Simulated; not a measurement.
**F_O in In2O3 (R-3c), charge +1**

Wanted: the geometry of F_O at charge +1 in In2O3 (R-3c), and the states that it brings. We take a cell of 80 host atoms with 1 O taken out and 1 F put in.

Program: an electronic-structure code. Level of theory: plane-wave PAW DFT, r2SCAN; relaxation and single points of a defect supercell at fixed charge in a uniform background. Results are calculated unless marked as measured.

**1. Set-up**

The cell holds 80 atoms: 32 In, 47 O and 1 F. Cell: a = 11.607 Å, b = 11.607 Å, c = 11.607 Å, α = 56.7°, β = 56.7°, γ = 56.7°. It derives from In2O3 (space group R-3c). Nearest the centre at fractional (0.523, 0.375, 0.727): F55 at 0.00 Å, In74 at 2.13 Å, In53 at 2.13 Å, In12 at 2.26 Å, In11 at 2.26 Å, O6 at 2.83 Å, O37 at 2.83 Å, O38 at 2.95 Å. The cell carries charge +1.

As a file:

```xyz
80
Lattice="5.5087 3.1804 9.7090 -5.5087 3.1804 9.7090 0.0000 -6.3609 9.7090" Properties=species:S:1:pos:R:3 pbc="T T T"
In    0.0000    0.0000    9.3634
In    0.0000    0.0000   12.4819
In    0.0000    0.0000    5.2001
In    0.0000    0.0000    2.0816
O    -1.9374   -0.1753    6.0681
O     0.8169    1.7655    6.0681
O     1.1205   -1.5902    6.0681
O     1.9374    0.1753    8.4954
O    -1.1205    1.5902    8.4954
O    -0.8169   -1.7655    8.4954
In    0.0000   -3.1804   14.2179
In    0.0000   -3.1804   17.3364
In    0.0000   -3.1804   10.0546
In    0.0000   -3.1804    6.9361
O    -1.9374   -3.3557   10.9226
O     0.8169   -1.4149   10.9226
O     1.1205   -4.7707   10.9226
O     1.9374   -3.0052   13.3499
O    -1.1205   -1.5902   13.3499
O    -0.8169   -4.9460   13.3499
In   -2.7543    1.5902   14.2179
In   -2.7543    1.5902   17.3364
In   -2.7543    1.5902   10.0546
In   -2.7543    1.5902    6.9361
O    -4.6918    1.4149   10.9226
O    -1.9374    3.3557   10.9226
O    -1.6338    0.0000   10.9226
O    -0.8169    1.7655   13.3499
O    -3.8749    3.1804   13.3499
O    -3.5713   -0.1753   13.3499
In   -2.7543   -1.5902   19.0724
In   -2.7543   -1.5902   22.1909
In   -2.7543   -1.5902   14.9091
In   -2.7543   -1.5902   11.7906
O    -4.6918   -1.7655   15.7771
O    -1.9374    0.1753   15.7771
O    -1.6338   -3.1804   15.7771
O    -0.8169   -1.4149   18.2044
O    -3.8749    0.0000   18.2044
O    -3.5713   -3.3557   18.2044
In    2.7543    1.5902   14.2179
In    2.7543    1.5902   17.3364
In    2.7543    1.5902   10.0546
In    2.7543    1.5902    6.9361
O     0.8169    1.4149   10.9226
O     3.5713    3.3557   10.9226
O     3.8749    0.0000   10.9226
O     4.6918    1.7655   13.3499
O     1.6338    3.1804   13.3499
O     1.9374   -0.1753   13.3499
In    2.7543   -1.5902   19.0724
In    2.7543   -1.5902   22.1909
In    2.7543   -1.5902   14.9091
In    2.7543   -1.5902   11.7906
F     0.8169   -1.7655   15.7771
O     3.5713    0.1753   15.7771
O     3.8749   -3.1804   15.7771
O     4.6918   -1.4149   18.2044
O     1.6338    0.0000   18.2044
O     1.9374   -3.3557   18.2044
In    0.0000    3.1804   19.0724
In    0.0000    3.1804   22.1909
In    0.0000    3.1804   14.9091
In    0.0000    3.1804   11.7906
O    -1.9374    3.0052   15.7771
O     0.8169    4.9460   15.7771
O     1.1205    1.5902   15.7771
O     1.9374    3.3557   18.2044
O    -1.1205    4.7707   18.2044
O    -0.8169    1.4149   18.2044
In    0.0000    0.0000   23.9269
In    0.0000    0.0000   27.0454
In    0.0000    0.0000   19.7636
In    0.0000    0.0000   16.6451
O    -1.9374   -0.1753   20.6316
O     0.8169    1.7655   20.6316
O     1.1205   -1.5902   20.6316
O     1.9374    0.1753   23.0589
O    -1.1205    1.5902   23.0589
O    -0.8169   -1.7655   23.0589
```

Screening for the image-charge correction: ε∞ = (5.22, 5.22, 4.98), ε0 = (12.14, 12.14, 15.15), computed on the host (DFPT, PBEsol, on the r2SCAN cell), and a cell off the functional's own equilibrium shifts the ionic part.

The cell's shortest repeat is 11.0 Å.

**2. Geometry, r2SCAN**

Random displacements of about 0.05 Å break the site symmetry at the start, so that the relaxation can reach a distorted minimum if there is one. Forces are taken at one point at (¼, ¼, ¼). The cell holds 1 electron fewer than the neutral one, with a uniform background that keeps it neutral on the whole.

Contents of qp1.relax/input.yaml:

```yaml
crystal:
  lattice:
    - [2.75434774, 1.59022343, 4.85449674]
    - [-2.75434774, 1.59022343, 4.85449674]
    - [0.0, -3.1804468, 4.85449676]
  atoms:
    - { symbol: In, position: [0.64293421, 0.64293421, 0.64293421] }
    - { symbol: In, position: [0.85706579, 0.85706579, 0.85706579] }
    - { symbol: In, position: [0.35706579, 0.35706579, 0.35706579] }
    - { symbol: In, position: [0.14293421, 0.14293421, 0.14293421] }
    - { symbol: O, position: [0.04658888, 0.75, 0.45341112] }
    - { symbol: O, position: [0.75, 0.45341112, 0.04658888] }
    - { symbol: O, position: [0.45341112, 0.04658888, 0.75] }
    - { symbol: O, position: [0.95341112, 0.25, 0.54658888] }
    - { symbol: O, position: [0.54658888, 0.95341112, 0.25] }
    - { symbol: O, position: [0.25, 0.54658888, 0.95341112] }
  supercell: [2, 2, 2]
  defects: [{ substitution: { at: 54, symbol: F } }]
total_charge: 1
basis:
  ecutwfc: 500
  xc_grid: 2
hamiltonian:
  xc: r2scan
  pseudopotentials: { kind: paw, paw: { folder: soft_1 } }
kpoints:
  mp_grid: { grid: [1, 1, 1], shift: [0.25, 0.25, 0.25] }
scf:
  occupations: { method: fixed }
  max_iter: 80
output:
  forces: true
  charged_corrections:
    epsilon: [5.22, 5.22, 4.98]
    static_epsilon: [12.14, 12.14, 15.15]
relax:
  f_tol: 0.02
  max_steps: 80
  random_displacement: { amplitude: 0.05, seed: 9545 }
checkpoint:
  write: "../qp1.relax.run"
  compress: false
  write_wavefunctions: true
  write_every: 100000
```

Started as:

```bash
> dft run input.yaml --threads 4 --pin off --max-ram 15073MiB --backend cpu --events-out ev --progress --plain --runs-dir out
```

Numbers of over 12 decimals in the logs are rounded to 6 here.

The log of the run:

```text
[... repeated set-up lines and file paths are left out, and long positions are rounded to six places ...]
Engine: dft, aarch64-unknown-linux-gnu
Pseudopotentials: kind: paw
Pseudopotential: In, paw, valence charge 13, recommended cutoff 500 eV (meta_gga), soft_1/In.paw
Pseudopotential: O, paw, valence charge 6, recommended cutoff 500 eV (meta_gga), soft_1/O.paw
Pseudopotential: F, paw, valence charge 7, recommended cutoff 500 eV (meta_gga), soft_1/F.paw
Functional definition: r2SCAN
  parameter k0 = 0.174
  parameter k1 = 0.065
  parameter a1 = 4.9479
  exchange = r2scan_x(k0 = k0, k1 = k1, a1 = a1)
  correlation = r2scan_c
Crystal: 80 atoms, lattice volume = 1020.616 Å³
Basis set: ecut = 500 eV, 25859 PW (Γ), exchange–correlation on 180×180×180 points (8 copies of the dense FFT grid, shifted against one another)
Bands: 432, of which v1, the nominal top of the filled ones, is band 352 counted from 1 (351 counted from 0)
Symmetry: 1 space group operations
k-points: 1
Non-local potential: In, projectors of the file, l = 0: 2, l = 1: 2, l = 2: 2, l = 3: 1
Non-local potential: O, projectors of the file, l = 0: 2, l = 1: 2, l = 2: 1
Non-local potential: F, projectors of the file, l = 0: 2, l = 1: 2, l = 2: 1
PAW form: soft (Blöchl's): semilocal exchange-correlation on the pseudo side does not see the compensation charge
PAW frozen core: In, regenerated for the run's functional (the file was generated under x = pbe(κ = 0.804, μ = 0.219515), c = pbe(β = 0.066725))
PAW frozen core: O, regenerated for the run's functional (the file was generated under x = pbe(κ = 0.804, μ = 0.219515), c = pbe(β = 0.066725))
PAW frozen core: F, regenerated for the run's functional (the file was generated under x = pbe(κ = 0.804, μ = 0.219515), c = pbe(β = 0.066725))
PAW one-centre angular grid: In, 590 points (default); XC on 160 Gauss nodes
PAW one-centre angular grid: O, 302 points (default); XC on 160 Gauss nodes
PAW one-centre angular grid: F, 302 points (default); XC on 160 Gauss nodes
Initial density: superposition of atomic densities (chi_scale 0.1, normalization cell, long waves kept (reshape's long-wave potential 0.29 eV rms))
Initial wavefunctions: pseudopotential atomic-orbital guess
Functional: x = r2scan, c = r2scan; τ floored in thin density (d = 2e-4 eV/Å³)
SCF iter   1: F=—  HF=-207158.631352 eV  |F-HF|=—  |Δ(HF+E_count)|=         —  Δρ=9.64e-2  dr2=9.85e1  dr2_τ=4.90e0  ethr=3.10e-3  ⟨swp⟩=5.0  Hψ=1251  notcnv=0  defer=78
preconditioner: auto → Resta (q_TF=auto, 2.565 Å⁻¹)  ε∞=4.0  [insulator: Δε(μ)=0.213 eV  Ē_g=17.853 eV  n_scr=294 (ndim 8)  ℏωp=30.8 eV  f_vac=0.000  ε∞_Penn≈4.0]
SCF iter   2: F=—  HF=-207145.779855 eV  |F-HF|=—  |Δ(HF+E_count)|=    1.29e1  Δρ=5.20e-2  dr2=1.66e1  dr2_τ=1.68e0  ethr=3.10e-3  ⟨swp⟩=4.0  Hψ=1331  notcnv=0  defer=76
SCF iter   3: F=—  HF=-207143.598630 eV  |F-HF|=—  |Δ(HF+E_count)|=    2.18e0  Δρ=2.11e-2  dr2=3.57e0  dr2_τ=2.09e-1  ethr=2.36e-3  ⟨swp⟩=2.0  Hψ=827  notcnv=0  defer=76
SCF iter   4: F=—  HF=-207143.322588 eV  |F-HF|=—  |Δ(HF+E_count)|=   2.76e-1  Δρ=5.31e-3  dr2=2.78e-1  dr2_τ=2.04e-2  ethr=5.07e-4  ⟨swp⟩=2.0  Hψ=824  notcnv=0  defer=78
SCF iter   5: F=—  HF=-207143.326858 eV  |F-HF|=—  |Δ(HF+E_count)|=   4.27e-3  Δρ=2.17e-3  dr2=4.28e-2  dr2_τ=4.20e-3  ethr=3.95e-5  ⟨swp⟩=3.0  Hψ=857  notcnv=0  defer=78
SCF iter   6: F=—  HF=-207143.324739 eV  |F-HF|=—  |Δ(HF+E_count)|=   2.12e-3  Δρ=1.12e-3  dr2=1.07e-2  dr2_τ=1.15e-3  ethr=6.08e-6  ⟨swp⟩=2.0  Hψ=823  notcnv=0  defer=78
SCF iter   7: F=—  HF=-207143.323946 eV  |F-HF|=—  |Δ(HF+E_count)|=   7.93e-4  Δρ=4.52e-4  dr2=1.73e-3  dr2_τ=7.81e-5  ethr=1.53e-6  ⟨swp⟩=2.0  Hψ=711  notcnv=0  defer=78
SCF iter   8: F=—  HF=-207143.325395 eV  |F-HF|=—  |Δ(HF+E_count)|=   1.45e-3  Δρ=1.46e-4  dr2=1.95e-4  dr2_τ=1.83e-5  ethr=2.46e-7  ⟨swp⟩=2.0  Hψ=709  notcnv=0  defer=78
SCF iter   9: F=-207143.325376 eV  HF=-207143.325375 eV  |F-HF|=3.30e-7  |Δ(HF+E_count)|=   1.95e-5  Δρ=2.17e-5  dr2=4.96e-6  dr2_τ=2.42e-7  ethr=1.42e-9  ⟨swp⟩=2.0  Hψ=1455  notcnv=0
SCF 1 converged in 9 iterations: F = -207143.325376 eV  dr2 = 4.96e-6
  greatest PAW one-centre occupation: 0.990 electrons in one spin orbital (limit 2), on the In atom at site 43 (counted from 0), in its partial waves of l = 2
relax step   1: F+E_penalty+E_count = -207143.32537563 eV  Δ(F+E_penalty+E_count) = +0.000e0 eV  max|allowed force component| = 2.356e0 eV/Å  Δτ_max = 0.0000 Å  (9 SCF iters, dr2 threshold 1.00e-5 eV, accepted)
[... the SCF cycles and remarks between the steps are left out from here to the last step ...]
relax step   2: F+E_penalty+E_count = -207145.10050865 eV  Δ(F+E_penalty+E_count) = -1.775e0 eV  max|allowed force component| = 7.939e-1 eV/Å  Δτ_max = 0.1969 Å  (7 SCF iters, dr2 threshold 1.00e-4 eV, accepted)
relax step   3: F+E_penalty+E_count = -207145.48012923 eV  Δ(F+E_penalty+E_count) = -3.796e-1 eV  max|allowed force component| = 1.993e-1 eV/Å  Δτ_max = 0.1118 Å  (7 SCF iters, dr2 threshold 3.94e-5 eV, accepted)
relax step   4: F+E_penalty+E_count = -207145.50470944 eV  Δ(F+E_penalty+E_count) = -2.458e-2 eV  max|allowed force component| = 1.250e-2 eV/Å  Δτ_max = 0.0175 Å  (7 SCF iters, dr2 threshold 2.50e-6 eV, accepted)
iter 1 solved again at ethr=7.14e-11 eV; its pass at ethr=3.10e-3 eV (dr2=5.03e-7 eV) is discarded
SCF iter   1: F=—  HF=-207145.504710 eV  |F-HF|=—  |Δ(HF+E_count)|=         —  Δρ=7.53e-6  dr2=5.02e-7  dr2_τ=5.56e-8  ethr=7.14e-11  ⟨swp⟩=1.0  Hψ=1087  notcnv=0  defer=75
SCF iter   2: F=-207145.504710 eV  HF=-207145.504710 eV  |F-HF|=1.08e-8  |Δ(HF+E_count)|=   1.26e-8  Δρ=3.16e-6  dr2=9.46e-8  dr2_τ=1.21e-8  ethr=1.42e-11  ⟨swp⟩=2.0  Hψ=1490  notcnv=0
SCF 5 converged in 2 iterations: F = -207145.504710 eV  dr2 = 9.46e-8
relax step   5: F+E_penalty+E_count = -207145.50470964 eV  Δ(F+E_penalty+E_count) = -2.087e-7 eV  max|allowed force component| = 1.250e-2 eV/Å  Δτ_max = 0.0000 Å  (2 SCF iters, accepted)
NSCF: frozen V_eff on 1 k-points
the band table was solved once a step of the walk had ended and its energy, with any forces and stress, was formed, with the checks that follow a solve (1686 applications of the Hamiltonian). They found nothing against the state; [...]
iter 1 solved again at ethr=1.34e-11 eV; its pass at ethr=3.10e-3 eV (dr2=9.47e-8 eV) is discarded
SCF iter   1: F=—  HF=-207145.504710 eV  |F-HF|=—  |Δ(HF+E_count)|=         —  Δρ=3.16e-6  dr2=9.46e-8  dr2_τ=1.21e-8  ethr=1.34e-11  ⟨swp⟩=1.0  Hψ=1199  notcnv=0
SCF iter   2: F=-207145.504710 eV  HF=-207145.504710 eV  |F-HF|=6.96e-9  |Δ(HF+E_count)|=   1.49e-8  Δρ=1.83e-6  dr2=3.85e-8  dr2_τ=1.44e-9  ethr=1.34e-11  ⟨swp⟩=3.0  Hψ=932  notcnv=0
SCF 6 converged in 2 iterations: F = -207145.504710 eV  dr2 = 3.85e-8
NSCF: frozen V_eff on 1 k-points
the band table was solved once a step of the walk had ended and its energy, with any forces and stress, was formed, with the checks that follow a solve (1197 applications of the Hamiltonian). They found nothing against the state; [...]
SCF converged after 2 iterations
Free energy (F): -207145.504710 eV
Harris-Foulkes:  -207145.504710 eV  (|F-HF|=6.96e-9)
Internal energy: -207145.504710 eV  (E = F + TS)
E sigma→0 (E₀):  -207145.504710 eV
Fermi energy:    8.459927 eV
--- Per-component energies (eV) ---
  E_band       = -249.146201
  E_kinetic    = 15222.939528
  E_local      = -45384.842828  (includes V_loc(G=0)·N_el)
  E_nonlocal   = 13093.685615
  E_hartree    = 17883.388877
  E_xc         = -7557.703744
  E_vxc        = -7842.302287  (∫ρ·V_xc dr)
  E_paw        = -143661.153806  (= ΣΔE_a)
  E_vpaw       = -11611.867797  (= ΣTr[D̂ρ^β])
  E_aug_tail   = 0.009462  (compensation charges beyond the density's cutoff)
  E_vtau       = 506.453745  (kinetic-family band-sum trace: ∫τ·v_τ [+ j·A + Jᵃ·Aᵃ] dr)
  E_ewald      = -56771.192776
  E_core_change = 29.364962  (= ΣΔE_core)
  E_smearing   = -0.000000  (= −TS)
  E_closure    = 0.000000  (closes the sum)
  E_deformation_potential = 17.673512  (in the stress; not in F)
  Σ components = -207145.504710   (vs F -207145.504710, Δ=0.00e0)
--- Forces (eV/Å), atoms counted from 1 ---
  atom   1  In    -0.00005611     0.00190928     0.00141678
  atom   2  In    -0.00065961    -0.00517784     0.00288450
  [... 3 atoms left out ...]
  atom   6  O     -0.00164795    -0.00354641    -0.00157974
  [... 4 atoms left out ...]
  atom  11  In     0.00590291     0.01155875     0.00278125
  atom  12  In     0.01038880     0.01250818    -0.00985113
  [... 5 atoms left out ...]
  atom  18  O     -0.00816261    -0.00840219     0.00073739
  [... 18 atoms left out ...]
  atom  37  O      0.00442418    -0.00500487     0.01013712
  atom  38  O     -0.00729770    -0.00317385    -0.00164686
  [... 14 atoms left out ...]
  atom  53  In     0.00089153     0.00043428     0.00541794
  [... 1 atom left out ...]
  atom  55  F      0.00259797     0.00347110    -0.00110668
  [... 3 atoms left out ...]
  atom  59  O     -0.00004540     0.00103810    -0.00147603
  [... 14 atoms left out ...]
  atom  74  In     0.00836437    -0.00274789    -0.01057086
  [... 6 atoms left out ...]
  max |Σ_I F_I| component: 5.17e-4 eV/Å
--- Charged-cell corrections in eV (Makov–Payne, q = +1.000 e, ε = [12.140, 12.140, 15.150]) ---
  F (periodic)     = -207145.504710  (uncorrected; the corrections below are reported, never added to it)
  E_corr1          = +0.158000  (monopole, q²α_M/2ε̄L, of the cell on which ε is isotropic)
  F Makov-Payne    = -207145.346710  (F + E_corr1; no measured alignment; for a localised charge, not one spread in a band: unchecked)
  no potential alignment in this run, which stands beside a crystal: run the host's input off dft write-host-input, and read the two finished runs by dft place-levels (neither reads a slab, a wire or a sheet, whose cell leaves a vacuum)
--- Band table (eV) ---
  k-point 0: bands = ["-15.8679", "-9.9503", "-9.6838", "-9.6199", [... 424 left out ...] "19.4987", "19.8258", "19.8792", "19.8971"]
--- Relaxed structure (5 steps of the walk, 5 accepted, 0 SCFs on fresh bases) ---
  F+E_penalty+E_count = -207145.50470964 eV   max|allowed force component| = 1.250e-2 eV/Å
  atoms:
    - { symbol: In, position: [0.320861, 0.321081, 0.325058] }
    - { symbol: In, position: [0.430468, 0.427449, 0.428934] }
    [... 3 atoms left out ...]
    - { symbol: O, position: [0.377220, 0.229885, 0.016867] }
    [... 4 atoms left out ...]
    - { symbol: In, position: [0.313311, 0.317375, 0.826890] }
    - { symbol: In, position: [0.423866, 0.431463, 0.937569] }
    [... 5 atoms left out ...]
    - { symbol: O, position: [0.478457, 0.127136, 0.772934] }
    [... 18 atoms left out ...]
    - { symbol: O, position: [0.233817, 0.518973, 0.873613] }
    - { symbol: O, position: [0.477901, 0.621587, 0.772464] }
    [... 14 atoms left out ...]
    - { symbol: In, position: [0.687542, 0.164306, 0.674520] }
    [... 1 atom left out ...]
    - { symbol: F, position: [0.533337, 0.374456, 0.717450] }
    [... 3 atoms left out ...]
    - { symbol: O, position: [0.772274, 0.477914, 0.624000] }
    [... 14 atoms left out ...]
    - { symbol: In, position: [0.576256, 0.584631, 0.563255] }
    [... 6 atoms left out ...]
```

Wall time 4.3 min (4 threads of Arm Neoverse V2, shared host); peak memory 3.7 GiB.

The steps of the relaxation:

| step | energy less that of the first step (eV) | largest force component (eV/Å) |
| --- | --- | --- |
| 1 | 0.0000 | 2.3556 |
| 2 | -1.7751 | 0.7939 |
| 3 | -2.1548 | 0.1993 |
| 4 | -2.1793 | 0.0125 |
| 5 | -2.1793 | 0.0125 |

The atoms that moved most (Å, from the sites as typed, ahead of the random displacement, the mean shift of all atoms taken out):

| atom | dx | dy | dz | length |
| --- | --- | --- | --- | --- |
| In74 | -0.053 | 0.110 | 0.092 | 0.153 |
| In53 | 0.121 | 0.009 | -0.092 | 0.152 |
| In12 | -0.049 | -0.063 | 0.069 | 0.105 |
| In11 | -0.030 | -0.073 | -0.068 | 0.105 |
| F55 | 0.051 | 0.089 | 0.000 | 0.103 |
| O70 | -0.052 | 0.020 | 0.057 | 0.080 |
| O79 | 0.043 | -0.035 | -0.057 | 0.079 |
| O6 | -0.012 | 0.058 | -0.012 | 0.061 |

The largest force component ends at 0.0125 eV/Å, within the tolerance of 0.02 eV/Å. The energy fell by 2.18 eV, counted from the randomly displaced start.

Neighbours of F55 at the end:

| atom | distance (Å) |
| --- | --- |
| In53 | 2.227 |
| In74 | 2.227 |
| In11 | 2.438 |
| In12 | 2.438 |
| O6 | 2.862 |
| O37 | 2.862 |
| O38 | 2.930 |
| O18 | 2.931 |

(Continued in part 2 of 2.)

[Logs are printed without paths, hosts, clocks, repeated set-up lines and the standing remarks that a program may print on its own settings, such as how far it seeks lower states.]

[Hosts, paths, dates, database ids (printed as entryN), source tags and the programs' standing remarks are cut or masked in the printed files.]

[A defect's name tells the site on which it was built; relaxed atoms can leave that site.]

[For some hosts the program warned that the k-mesh of the response run may be too coarse for force constants and the static dielectric constant; such warnings are not shown here.]
